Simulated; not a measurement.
## Magnetic state of LaCrGe3 from several starts

Does LaCrGe3 prefer parallel or opposed moments?

Calculated with an electronic-structure code; LDA; plane-wave spin-polarised DFT, collinear, default PAW files, self-consistent single point.

Experimental background.

For LaCrGe3, hexagonal perovskite (arc-melted, annealed polycrystal, 5 K), “Magnetic and structural properties of the intermetallic Ce(1-x)LaxCrGe3 series of compounds” (2021, arxiv:2109.07366) gives, by neutron powder diffraction: moment (ordered Cr moment along c) 1.4 ± 0.05 μB.

This is a report of a sequence of runs, with most program output left out.

In doubt: warnings of the run leave room for a lower electronic state (step 4), so energies may not be the lowest and differences between runs may mislead.

### 1. The structure

Symmetry: P6_3/mmc, No. 194, hexagonal system. The conventional cell has a = 6.200 Å, b = 6.200 Å, c = 5.766 Å, α = 90.00°, β = 90.00°, γ = 120.00°. Nearest to La lie 12 Ge at 3.11 to 3.25 Å. Nearest to Cr lie 6 Ge at 2.53 Å. Nearest to Ge lie 2 Cr at 2.53 Å and 2 Ge at 2.60 Å and 4 La at 3.11 to 3.25 Å. Farther neighbours are not listed.

### 2. Order 1, typed as ferro ++

A self-consistent run from these starting moments shows which magnetic state they lead to.

All moments start parallel, the simplest order.

input.yaml

```yaml
crystal:
  lattice:
    - [6.2004, 0.0, 0.0]
    - [-3.1002, 5.3697039136, 0.0]
    - [0.0, 0.0, 5.766]
  atoms:
    - { symbol: La, position: [0.3333333333, 0.6666666667, 0.75] }
    - { symbol: La, position: [0.6666666667, 0.3333333333, 0.25] }
    - { symbol: Cr, position: [0.0, 0.0, 0.0], spin: 2.5 }
    - { symbol: Cr, position: [0.0, 0.0, 0.5], spin: 2.5 }
    - { symbol: Ge, position: [0.19335, 0.3867, 0.25] }
    - { symbol: Ge, position: [0.80665, 0.19335, 0.75] }
    - { symbol: Ge, position: [0.6133, 0.80665, 0.25] }
    - { symbol: Ge, position: [0.80665, 0.6133, 0.75] }
    - { symbol: Ge, position: [0.19335, 0.80665, 0.25] }
    - { symbol: Ge, position: [0.3867, 0.19335, 0.75] }
magnetization:
  spin_polarized: true
kpoints:
  mp_grid: { grid: [6, 6, 6] }
hamiltonian:
  xc: lda
scf:
  occupations: { method: fermi_dirac, width: 0.05 }
checkpoint:
  write: ground.run
  compress: false
  write_wavefunctions: false
  write_every: 100000
```

Launch:

```console
$ dft run input.yaml --threads 8 --pin off --max-ram 16384MiB --backend cpu --events-out ev --progress --plain --runs-dir out
```

Run time: 27 s. Hardware: 8 threads of Arm Neoverse N1, shared host; peak memory 1.4 GiB.

Site moment by atom:

| atom | site moment (μB) |
| --- | --- |
| La1 | -0.05 |
| La2 | -0.05 |
| Cr3 | 1.39 |
| Cr4 | 1.39 |
| Ge5 | -0.03 |
| Ge6 | -0.03 |
| Ge7 | -0.03 |
| Ge8 | -0.03 |
| Ge9 | -0.03 |
| Ge10 | -0.03 |

The run ends ferromagnetic, with moments up to 1.39 μB.

### 3. Start 2: antiferro +−

Opposed moments come next; the k mesh has the same density, so that energies compare.

input.yaml: that of step 2 with these lines changed.

```diff
@@ -9,3 +9,3 @@
     - { symbol: Cr, position: [0.0, 0.0, 0.0], spin: 2.5 }
-    - { symbol: Cr, position: [0.0, 0.0, 0.5], spin: 2.5 }
+    - { symbol: Cr, position: [0.0, 0.0, 0.5], spin: -2.5 }
     - { symbol: Ge, position: [0.19335, 0.3867, 0.25] }
```

It took 90 s on 8 threads; peak memory 1.6 GiB.

Site moment by atom:

| atom | site moment (μB) |
| --- | --- |
| La1 | -0.05 |
| La2 | -0.05 |
| Cr3 | 1.39 |
| Cr4 | 1.39 |
| Ge5 | -0.03 |
| Ge6 | -0.03 |
| Ge7 | -0.03 |
| Ge8 | -0.03 |
| Ge9 | -0.03 |
| Ge10 | -0.03 |

The run ends ferromagnetic, with moments up to 1.39 μB; some typed moments turned over.

### 4. Start 3: antiferro q=(0,1/2,0) +−+−

Wavevectors q are in fractions of the reciprocal vectors of the first cell as typed.

The cell is doubled to 20 atoms to hold this order.

input.yaml

```yaml
crystal:
  lattice:
    - [6.2004, 0.0, 0.0]
    - [-6.2004, 10.7394078272, 0.0]
    - [0.0, 0.0, 5.766]
  atoms:
    - { symbol: La, position: [0.3333333333, 0.3333333334, 0.75] }
    - { symbol: La, position: [0.3333333333, 0.8333333333, 0.75] }
    - { symbol: La, position: [0.6666666667, 0.1666666666, 0.25] }
    - { symbol: La, position: [0.6666666667, 0.6666666666, 0.25] }
    - { symbol: Cr, position: [0.0, 0.0, 0.0], spin: 2.5 }
    - { symbol: Cr, position: [0.0, 0.5, 0.0], spin: -2.5 }
    - { symbol: Cr, position: [0.0, 0.0, 0.5], spin: 2.5 }
    - { symbol: Cr, position: [0.0, 0.5, 0.5], spin: -2.5 }
    - { symbol: Ge, position: [0.19335, 0.19335, 0.25] }
    - { symbol: Ge, position: [0.19335, 0.69335, 0.25] }
    - { symbol: Ge, position: [0.80665, 0.096675, 0.75] }
    - { symbol: Ge, position: [0.80665, 0.596675, 0.75] }
    - { symbol: Ge, position: [0.6133, 0.403325, 0.25] }
    - { symbol: Ge, position: [0.6133, 0.903325, 0.25] }
    - { symbol: Ge, position: [0.80665, 0.30665, 0.75] }
    - { symbol: Ge, position: [0.80665, 0.80665, 0.75] }
    - { symbol: Ge, position: [0.19335, 0.403325, 0.25] }
    - { symbol: Ge, position: [0.19335, 0.903325, 0.25] }
    - { symbol: Ge, position: [0.3867, 0.096675, 0.75] }
    - { symbol: Ge, position: [0.3867, 0.596675, 0.75] }
magnetization:
  spin_polarized: true
kpoints:
  mp_grid: { grid: [6, 3, 6] }
hamiltonian:
  xc: lda
scf:
  occupations: { method: fermi_dirac, width: 0.05 }
checkpoint:
  write: ground.run
  compress: false
  write_wavefunctions: false
  write_every: 100000
```

The job ended after 2.3 min (8 threads; peak memory 4.6 GiB).

Site moment by atom:

```
atom  site moment (μB)
 La1              0.01
 La2             -0.01
 La3             -0.01
 La4              0.01
 Cr5              1.38
 Cr6             -1.38
 Cr7              1.38
 Cr8             -1.38
 Ge9             -0.02
Ge10              0.02
Ge11             -0.02
Ge12              0.02
Ge13              0.02
Ge14             -0.02
Ge15              0.02
Ge16             -0.02
Ge17              0.02
Ge18             -0.02
Ge19             -0.02
Ge20              0.02
```

The run ends antiferromagnetic, with moments up to 1.38 μB, 1.14 meV an atom above the first run in free energy.

### 5. Start 4: antiferro q=(0,1/2,0) +−−+

This order needs a doubled cell of 20 atoms.

input.yaml: that of step 4 with these lines changed.

```diff
@@ -12,4 +12,4 @@
     - { symbol: Cr, position: [0.0, 0.5, 0.0], spin: -2.5 }
-    - { symbol: Cr, position: [0.0, 0.0, 0.5], spin: 2.5 }
-    - { symbol: Cr, position: [0.0, 0.5, 0.5], spin: -2.5 }
+    - { symbol: Cr, position: [0.0, 0.0, 0.5], spin: -2.5 }
+    - { symbol: Cr, position: [0.0, 0.5, 0.5], spin: 2.5 }
     - { symbol: Ge, position: [0.19335, 0.19335, 0.25] }
```

Run time: 13 min. Hardware: 8 threads; peak memory 12 GiB.

The run was cut off at its time limit.

### 6. Ranking

Lowest of the starts tried; no proof of the ground state; «order kept» is no where a typed moment turned over or fell under 0.15 μB. Ranking, by row:

| typed order | final state | order kept | energy over the lowest (meV an atom) | energy (meV a magnetic atom) | largest moment (μB) | net moment (μB a cell) | atoms |
| --- | --- | --- | --- | --- | --- | --- | --- |
| ferro ++ | ferromagnetic | yes | 0 | 0 | 1.391 | 2.553 | 10 |
| antiferro +- | ferromagnetic | no | 0 | 0 | 1.391 | 2.553 | 10 |
| antiferro q=(0,1/2,0) +-+- | antiferromagnetic | yes | 1.137 | 5.686 | 1.382 | 0 | 20 |

### 7. What came out

* lowest state found: ferromagnetic (typed ferro ++)
* largest site moment in that state: 1.39 μB
* net moment a cell in that state: 2.55 μB
* next state: antiferromagnetic, 5.69 meV a magnetic atom higher

In words: Of the runs that finished, the ferromagnetic state from the start «ferro ++» lies lowest, with moments up to 1.39 μB, 5.7 meV a magnetic atom below the next, an antiferromagnetic state. 1 of 3 starts lost or turned typed moments, so their energies belong to the state reached, not the one typed. The moments on Cr change by no more than 1 % between the orders, so they keep their size. Not in the ranking, since the run did not finish: «antiferro q=(0,1/2,0) +−−+».

To bear in mind: Only free energies at a smearing of 0.05 eV are compared; with states at the Fermi level the differences shift at zero width. Only 2 distinct end states were reached, which is no proof of the ground state: further patterns and wavevectors are not in the ranking. Computed site moments are spin alone, inside a sphere; measured ones hold the orbital part as well. The cell is a database entry; whether it is the phase that this substance takes at low temperature was not checked, so the results belong to this structure alone.

Computed beside measured:

```
        quantity  measured            LDA
moment (Cr) (μB)       1.4  1.39 (-0.7 %)
```

Measured values from arxiv:2109.07366 (2021).

**Verdict.** The moment is off by -0.7 %. No cell relaxation is part of this session.

[Logs and program files are shortened in this print: banners, set-up blocks, solver, clock and traceback lines can be left out without a mark of their own.]

[Logs are printed without paths, hosts, clocks, repeated set-up lines and the standing remarks that a program may print on its own settings, such as how far it seeks lower states.]

[Hosts, paths, dates, database ids (printed as entryN), source tags and the programs' standing remarks are cut or masked in the printed files.]

[Where a cell is said to come from a database of computed structures, the database is the Materials Project.]
